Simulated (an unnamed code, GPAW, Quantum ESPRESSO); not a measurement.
# Bands by layer and vacuum level of monolayer YCl, part 5 of 7

How far below the vacuum do the levels of monolayer YCl lie, and where along the normal do they sit?

unnamed code, Quantum ESPRESSO 7.5 and GPAW 26.7.0; DFT, PBEsol, plane-wave PAW, default files, scalar-relativistic (the session's first sound run).

So far, work function, upper face (eV): step 3 (relaxing the atoms, PBEsol) 4.63; step 4 (bands by layer, PBEsol) 4.61; step 6 (Quantum ESPRESSO: planar potential) 4.61.

### 8. Quantum ESPRESSO: bands

Level of this step: DFT, PBEsol, plane waves, ultrasoft GBRV pseudopotentials, scalar-relativistic (Quantum ESPRESSO).

The bands are solved at chosen points on the fixed potential, and their plane-wave coefficients give each state's share by layer.

File bands.in:

```
&control
  calculation = 'bands'
  prefix = 'pes'
  outdir = './tmp'
  pseudo_dir = './pp'
  verbosity = 'high'
/
&system
  ibrav = 0
  nat = 4
  ntyp = 2
  ecutwfc = 40.0
  ecutrho = 200.0
  occupations = 'smearing'
  nbnd = 26
  smearing = 'fd'
  degauss = 0.00147
/
&electrons
  conv_thr = 2.4e-08
  mixing_beta = 0.3
  electron_maxstep = 120
  mixing_mode = 'local-TF'
  diago_full_acc = .true.
/
ATOMIC_SPECIES
Cl 35.4500 cl_pbesol_v1.4.uspp.F.UPF
Y 88.9058 y_pbesol_v1.4.uspp.F.UPF
CELL_PARAMETERS angstrom
 3.752300000 0.000000000 0.000000000
 -1.876150000 3.249587123 0.000000000
 0.000000000 0.000000000 21.149085000
ATOMIC_POSITIONS crystal
Cl 0.333333333 0.666666667 0.645642381
Y 0.000000000 0.000000000 0.565561747
Y 0.666666667 0.333333333 0.434438253
Cl 0.333333333 0.666666667 0.354357619
K_POINTS crystal
48
 0.33333333 0.33333333 0.00000000 1
 0.31666667 0.31666667 0.00000000 1
 0.30000000 0.30000000 0.00000000 1
 0.28333333 0.28333333 0.00000000 1
 0.26666667 0.26666667 0.00000000 1
 0.25000000 0.25000000 0.00000000 1
 ! [... 40 more points ...]
 0.36666667 0.26666667 0.00000000 1
 0.35000000 0.30000000 0.00000000 1
```

Command:

```sh
> OMP_NUM_THREADS=1 mpirun -n 4 pw.x -nk 4 -in bands.in > bands.out
```

Log:

```text
[banner, memory and clock lines left out]
Program PWSCF v.7.5 starts

          URL

     Atomic positions and unit cell read from directory:
     ./tmp/pes.save/

     Message from routine setup:
     using ibrav=0 with symmetry is DISCOURAGED, use correct ibrav instead

     G-vector sticks info

     bravais-lattice index     =            0
     lattice parameter (alat)  =       7.0908  a.u.
     unit-cell volume          =    1740.2591 (a.u.)^3
     number of atoms/cell      =            4
     number of atomic types    =            2
     number of electrons       =        36.00
     number of Kohn-Sham states=           26
     kinetic-energy cutoff     =      40.0000  Ry
     charge density cutoff     =     200.0000  Ry
     Exchange-correlation= SLA  PW   PSX  PSC
                           (   1   4  10   8   0   0   0)

     celldm(1)=   7.090819  celldm(2)=   0.000000  celldm(3)=   0.000000
     celldm(4)=   0.000000  celldm(5)=   0.000000  celldm(6)=   0.000000

     crystal axes: (cart. coord. in units of alat)
               a(1) = (   1.000000   0.000000   0.000000 )
               a(2) = (  -0.500000   0.866025   0.000000 )
               a(3) = (   0.000000   0.000000   5.636299 )

     reciprocal axes: (cart. coord. in units 2 pi/alat)
               b(1) = (  1.000000  0.577350 -0.000000 )
               b(2) = (  0.000000  1.154701  0.000000 )
               b(3) = (  0.000000 -0.000000  0.177421 )

     PseudoPot. # 1 for Cl read from file:
     ./pp/cl_pbesol_v1.4.uspp.F.UPF
     Pseudo is Ultrasoft + core correction, Zval =  7.0
     Generated by new atomic code, or converted to UPF format
     Using radial grid of  909 points,  6 beta functions with:
                l(1) =   0
                l(2) =   0
                l(3) =   1
                l(4) =   1
                l(5) =   2
                l(6) =   2
     Q(r) pseudized with  8 coefficients,  rinner =    1.300   1.300   1.300
                                                       1.300   1.300

     PseudoPot. # 2 for Y  read from file:
     ./pp/y_pbesol_v1.4.uspp.F.UPF
     Pseudo is Ultrasoft + core correction, Zval = 11.0
     Generated by new atomic code, or converted to UPF format
     Using radial grid of  885 points,  6 beta functions with:
                l(1) =   0
                l(2) =   0
                l(3) =   1
                l(4) =   1
                l(5) =   2
                l(6) =   2
     Q(r) pseudized with  8 coefficients,  rinner =    1.200   1.200   1.200
                                                       1.200   1.200

     atomic species   valence    mass     pseudopotential
     Cl                7.00    35.45000     Cl( 1.00)
     Y                11.00    88.90580     Y ( 1.00)

     12 Sym. Ops., with inversion, found ( 6 have fractional translation)

                                    s                        frac. trans.

      isym =  1     identity

 cryst.   s( 1) = (     1          0          0      )
                  (     0          1          0      )
                  (     0          0          1      )

 cart.    s( 1) = (  1.0000000 -0.0000000  0.0000000 )
                  (  0.0000000  1.0000000  0.0000000 )
                  (  0.0000000  0.0000000  1.0000000 )

      isym =  2     180 deg rotation - cart. axis [1,0,0]

 cryst.   s( 2) = (     1          0          0      )    f =(  0.3333333 )
                  (    -1         -1          0      )       ( -0.3333333 )
                  (     0          0         -1      )       (  0.0000000 )

 cart.    s( 2) = (  1.0000000  0.0000000  0.0000000 )    f =(  0.5000000 )
                  (  0.0000000 -1.0000000  0.0000000 )       ( -0.2886751 )
                  (  0.0000000  0.0000000 -1.0000000 )       (  0.0000000 )

      isym =  3     120 deg rotation - cryst. axis [0,0,1]

 cryst.   s( 3) = (     0          1          0      )
                  (    -1         -1          0      )
                  (     0          0          1      )

 cart.    s( 3) = ( -0.5000000 -0.8660254  0.0000000 )
                  (  0.8660254 -0.5000000  0.0000000 )
                  (  0.0000000  0.0000000  1.0000000 )

      isym =  4     120 deg rotation - cryst. axis [0,0,-1]

 cryst.   s( 4) = (    -1         -1          0      )
                  (     1          0          0      )
                  (     0          0          1      )

 cart.    s( 4) = ( -0.5000000  0.8660254  0.0000000 )
                  ( -0.8660254 -0.5000000  0.0000000 )
                  (  0.0000000  0.0000000  1.0000000 )

      isym =  5     180 deg rotation - cryst. axis [0,1,0]

 cryst.   s( 5) = (    -1         -1          0      )    f =(  0.3333333 )
                  (     0          1          0      )       ( -0.3333333 )
                  (     0          0         -1      )       (  0.0000000 )

 cart.    s( 5) = ( -0.5000000 -0.8660254  0.0000000 )    f =(  0.5000000 )
                  ( -0.8660254  0.5000000  0.0000000 )       ( -0.2886751 )
                  (  0.0000000  0.0000000 -1.0000000 )       (  0.0000000 )

      isym =  6     180 deg rotation - cryst. axis [1,1,0]

 cryst.   s( 6) = (     0          1          0      )    f =(  0.3333333 )
                  (     1          0          0      )       ( -0.3333333 )
                  (     0          0         -1      )       (  0.0000000 )

 cart.    s( 6) = ( -0.5000000  0.8660254  0.0000000 )    f =(  0.5000000 )
                  (  0.8660254  0.5000000  0.0000000 )       ( -0.2886751 )
                  (  0.0000000  0.0000000 -1.0000000 )       (  0.0000000 )

      isym =  7     inversion

 cryst.   s( 7) = (    -1          0          0      )    f =(  0.3333333 )
                  (     0         -1          0      )       ( -0.3333333 )
                  (     0          0         -1      )       (  0.0000000 )

 cart.    s( 7) = ( -1.0000000  0.0000000  0.0000000 )    f =(  0.5000000 )
                  (  0.0000000 -1.0000000  0.0000000 )       ( -0.2886751 )
                  (  0.0000000  0.0000000 -1.0000000 )       (  0.0000000 )

      isym =  8     inv. 180 deg rotation - cart. axis [1,0,0]

 cryst.   s( 8) = (    -1          0          0      )
                  (     1          1          0      )
                  (     0          0          1      )

 cart.    s( 8) = ( -1.0000000 -0.0000000  0.0000000 )
                  (  0.0000000  1.0000000  0.0000000 )
                  (  0.0000000  0.0000000  1.0000000 )

      isym =  9     inv. 120 deg rotation - cryst. axis [0,0,1]

 cryst.   s( 9) = (     0         -1          0      )    f =(  0.3333333 )
                  (     1          1          0      )       ( -0.3333333 )
[...]
k(    2) = (   0.3166667   0.5484828   0.0000000), wk =   0.0416667
        k(    3) = (   0.3000000   0.5196152   0.0000000), wk =   0.0416667
        k(    4) = (   0.2833333   0.4907477   0.0000000), wk =   0.0416667
        k(    5) = (   0.2666667   0.4618802   0.0000000), wk =   0.0416667
        k(    6) = (   0.2500000   0.4330127   0.0000000), wk =   0.0416667
        k(    7) = (   0.2333333   0.4041452   0.0000000), wk =   0.0416667
        k(    8) = (   0.2166667   0.3752777   0.0000000), wk =   0.0416667
        k(    9) = (   0.2000000   0.3464102   0.0000000), wk =   0.0416667
        k(   10) = (   0.1833333   0.3175426   0.0000000), wk =   0.0416667
        k(   11) = (   0.1666667   0.2886751   0.0000000), wk =   0.0416667
        k(   12) = (   0.1500000   0.2598076   0.0000000), wk =   0.0416667
        k(   13) = (   0.1333333   0.2309401   0.0000000), wk =   0.0416667
        k(   14) = (   0.1166667   0.2020726   0.0000000), wk =   0.0416667
        k(   15) = (   0.1000000   0.1732051   0.0000000), wk =   0.0416667
        k(   16) = (   0.0833333   0.1443376   0.0000000), wk =   0.0416667
[...]
cryst. coord.
[...]
k(   41) = (   0.4666667   0.0666667   0.0000000), wk =   0.0416667
        k(   42) = (   0.4500000   0.1000000   0.0000000), wk =   0.0416667
        k(   43) = (   0.4333333   0.1333333   0.0000000), wk =   0.0416667
        k(   44) = (   0.4166667   0.1666667   0.0000000), wk =   0.0416667
        k(   45) = (   0.4000000   0.2000000   0.0000000), wk =   0.0416667
        k(   46) = (   0.3833333   0.2333333   0.0000000), wk =   0.0416667
        k(   47) = (   0.3666667   0.2666667   0.0000000), wk =   0.0416667
        k(   48) = (   0.3500000   0.3000000   0.0000000), wk =   0.0416667

     Dense  grid:    83075 G-vectors     FFT dimensions: (  36,  36, 180)

     Smooth grid:    59567 G-vectors     FFT dimensions: (  30,  30, 162)

     The potential is recalculated from file :
     ./tmp/pes.save/charge-density

     negative rho (up, down):  2.906E-02 0.000E+00
     Starting wfcs are   34 randomized atomic wfcs

     Band Structure Calculation
     Davidson diagonalization with overlap

     Computing kpt #:     1  of    12 on this pool

     Computing kpt #:     2  of    12 on this pool

     Computing kpt #:     3  of    12 on this pool

     Computing kpt #:     4  of    12 on this pool

     Computing kpt #:     5  of    12 on this pool

     Computing kpt #:     6  of    12 on this pool

     Computing kpt #:     7  of    12 on this pool

     Computing kpt #:     8  of    12 on this pool

     Computing kpt #:     9  of    12 on this pool

     Computing kpt #:    10  of    12 on this pool

     Computing kpt #:    11  of    12 on this pool

     Computing kpt #:    12  of    12 on this pool

     ethr =  6.67E-11,  avg # of iterations = 65.9

     End of band structure calculation

          k = 0.3333 0.5774 0.0000 (  7467 PWs)   bands (ev):

   -42.0143 -42.0143 -22.2510 -22.1940 -22.1940 -22.1463 -21.9761 -21.9761
   -15.5219 -15.5172  -4.7307  -4.7307  -4.4551  -4.4551  -4.0722  -4.0479
     0.2986   0.6614   0.6614   3.1460   3.1460   3.6538   4.3280   4.3280
     4.6353   5.9334

          k = 0.3167 0.5485 0.0000 (  7475 PWs)   bands (ev):

   -42.0156 -42.0132 -22.2534 -22.2017 -22.1895 -22.1374 -21.9829 -21.9699
   -15.5228 -15.5183  -4.7546  -4.7344  -4.4498  -4.4166  -4.0737  -4.0502
     0.2907   0.6403   0.6793   3.1039   3.1421   3.6319   4.2971   4.4300
     4.6675   5.8958

          k = 0.3000 0.5196 0.0000 (  7473 PWs)   bands (ev):

   -42.0172 -42.0123 -22.2574 -22.2152 -22.1798 -22.1192 -21.9905 -21.9636
   -15.5258 -15.5220  -4.7842  -4.7600  -4.4065  -4.3543  -4.0785  -4.0568
     0.2608   0.6248   0.6920   3.0347   3.1164   3.5542   4.2437   4.6517
     4.7644   5.8019

          k = 0.2833 0.4907 0.0000 (  7477 PWs)   bands (ev):

   -42.0192 -42.0116 -22.2594 -22.2272 -22.1685 -22.0986 -21.9986 -21.9575
   -15.5311 -15.5282  -4.8047  -4.7876  -4.3438  -4.2828  -4.0875  -4.0674
     0.2027   0.6255   0.6983   2.9694   3.0750   3.4508   4.1685   4.9041
     4.9127   5.6786

          k = 0.2667 0.4619 0.0000 (  7477 PWs)   bands (ev):

   -42.0215 -42.0112 -22.2578 -22.2357 -22.1580 -22.0775 -22.0064 -21.9518
   -15.5388 -15.5371  -4.8100  -4.8057  -4.2722  -4.2093  -4.1014  -4.0807
     0.1185   0.6458   0.6979   2.9167   3.0273   3.3447   4.0788   5.0511
     5.1421   5.5497

          k = 0.2500 0.4330 0.0000 (  7465 PWs)   bands (ev):

   -42.0241 -42.0110 -22.2518 -22.2397 -22.1496 -22.0567 -22.0129 -21.9466
[...]
5.2513   5.4552

          k = 0.2333 0.4041 0.0000 (  7439 PWs)   bands (ev):

[...]
5.2287   5.3928

          k = 0.2167 0.3753 0.0000 (  7431 PWs)   bands (ev):

[...]
5.2057   5.2336

          k = 0.2000 0.3464 0.0000 (  7425 PWs)   bands (ev):

[...]
5.0429   5.0824

          k = 0.1833 0.3175 0.0000 (  7423 PWs)   bands (ev):

[...]
4.8711   4.9535

          k = 0.1667 0.2887 0.0000 (  7413 PWs)   bands (ev):

[...]
4.6289   4.8949

          k = 0.1500 0.2598 0.0000 (  7403 PWs)   bands (ev):

[...]
4.3964   4.8471

          k = 0.1333 0.2309 0.0000 (  7381 PWs)   bands (ev):

[...]
4.1917   4.6970

          k = 0.1167 0.2021 0.0000 (  7391 PWs)   bands (ev):

[...]
4.0240   4.5270

          k = 0.1000 0.1732 0.0000 (  7399 PWs)   bands (ev):

[...]
k = 0.0833 0.1443 0.0000 (  7413 PWs)   bands (ev):

[...]
k = 0.4667 0.3464 0.0000 (  7452 PWs)   bands (ev):

[...]
5.2962   5.4772

          k = 0.4500 0.3753 0.0000 (  7452 PWs)   bands (ev):

[...]
5.2052   5.4663

          k = 0.4333 0.4041 0.0000 (  7458 PWs)   bands (ev):

[...]
5.0889   5.4735

          k = 0.4167 0.4330 0.0000 (  7461 PWs)   bands (ev):

[...]
5.0090   5.5096

          k = 0.4000 0.4619 0.0000 (  7471 PWs)   bands (ev):

[...]
4.9129   5.5794

          k = 0.3833 0.4907 0.0000 (  7467 PWs)   bands (ev):

[...]
-15.5281 -15.5254  -4.8552  -4.8285  -4.3036  -4.2631  -4.0807  -4.0666
     0.2594   0.5919   0.6784   2.7211   3.0903   3.9115   4.4171   4.6402
     4.8136   5.6791

          k = 0.3667 0.5196 0.0000 (  7459 PWs)   bands (ev):

   -42.0168 -42.0125 -22.2628 -22.2177 -22.1763 -22.1171 -21.9875 -21.9665
   -15.5249 -15.5211  -4.8041  -4.7749  -4.3894  -4.3457  -4.0767  -4.0566
     0.2792   0.6163   0.6830   2.9293   3.1082   3.7645   4.3801   4.4896
     4.7252   5.7940

          k = 0.3500 0.5485 0.0000 (  7473 PWs)   bands (ev):

   -42.0155 -42.0132 -22.2543 -22.2018 -22.1893 -22.1369 -21.9821 -21.9706
   -15.5227 -15.5182  -4.7583  -4.7363  -4.4467  -4.4152  -4.0734  -4.0502
     0.2930   0.6399   0.6774   3.0927   3.1308   3.6718   4.3511   4.3690
     4.6610   5.8932

     XML data file, pseudopotentials, collected wavefunctions

```

A(k,E), total over k along the path and E. Zero: Fermi level.

Ten even steps from '0' (0.0 eV⁻¹) to '9' (6.3 eV⁻¹), each cell a mean:
```
332122234446764346520000000023
555654324676566743222222222245
000124566556766554200000001210
000000000132223201222211122000
000000012100000121000112100000
000012220000000001221000000000
555543222222222222234455555555
222210000000000000000233333222
000012200000000000122100000000
000000022211011222100000000000
000000000011111000000000000000
000000000000000000000000000000
000000000000000000000000000000
000000000000000000000000000000
000000012457885432111000000000
444566556763235764456677776444
777667997321112369965433334777
555553111234443311145444445555
000000000000000000000012110000
000000000000000000000000000000
000000000000000000000000000000
000000000000000000000000000000
```
Columns: k along the path (Å⁻¹) from 0 to 2.64; rows upwards: E (eV) from -7.7 to 3.12.

Peaks of A(k,E) at the labelled points: for each region the eleven nearest the zero at most, each over 6 % of that point's highest, and the highest may be left out; weight and spread sum the levels within three half widths or 0.3 eV, so near peaks share levels. Peaks of the spectral function, the first 40 of 68 rows:

```tsv
point	weight on	E (eV)	A (1/eV)	weight near the peak	rms spread of levels (eV)
K	total	-5.4	8.66	4	0.138
K	total	-5.12	8.894	4	0.138
K	total	-4.72	8.166	2	0.012
K	total	-0.36	4.353	1	0
K	total	0	8.14	2	0
K	total	2.48	8.119	2	0
K	total	2.98	4.286	1	0
K	top	-5.4	4.198	1.942	0.138
K	top	-5.12	4.316	1.942	0.138
K	top	-4.72	3.853	0.943	0.012
K	top	-0.36	0.423	0.094	0
K	top	0	0.964	0.237	0
K	top	2.48	2.265	0.561	0
K	top	2.98	0.886	0.201	0
K	middle	-4.72	0.461	0.115	0.012
K	middle	-0.36	3.507	0.812	0
K	middle	0	6.212	1.526	0
K	middle	2.48	3.588	0.879	0
K	middle	2.98	2.514	0.597	0
Γ	total	-5.52	4.481	2	0.114
Γ	total	-5.3	4.507	2	0.114
Γ	total	-4.18	15.47	4	0.014
Γ	total	-1.88	3.982	1	0
Γ	total	-0.1	4.007	1	0
Γ	total	1.74	8.656	3	0.101
Γ	total	1.94	5.378	3	0.101
Γ	total	2.34	8.474	2	0
Γ	total	2.92	10.1	3	0.041
Γ	top	-5.52	1.805	0.843	0.114
Γ	top	-5.3	1.989	0.843	0.114
Γ	top	-4.18	7.516	1.944	0.014
Γ	top	-1.88	0.585	0.145	0
Γ	top	-0.1	0.83	0.206	0
Γ	top	1.74	1.748	0.657	0.104
Γ	top	1.94	1.33	0.657	0.104
Γ	top	2.34	1.746	0.404	0
Γ	top	2.94	3.196	1.01	0.043
Γ	middle	-5.52	0.871	0.314	0.108
Γ	middle	-5.3	0.528	0.314	0.108
Γ	middle	-4.18	0.441	0.112	0.014
```

Levels are drawn here with a half width of 0.08 eV, so heights of A(k,E) don't compare between steps with other widths.

(Part 5 of 7 ends here.)

[Logs are printed without paths, hosts, clocks, repeated set-up lines and the standing remarks that a program may print on its own settings, such as how far it seeks lower states.]

[Hosts, paths, dates, database ids (printed as entryN), source tags and the programs' standing remarks are cut or masked in the printed files.]

[Maps of the electrostatic potential energy from the unnamed code leave out the sawtooth potential of an applied field or a dipole correction, so their vacuum need not be flat; work functions include it.]
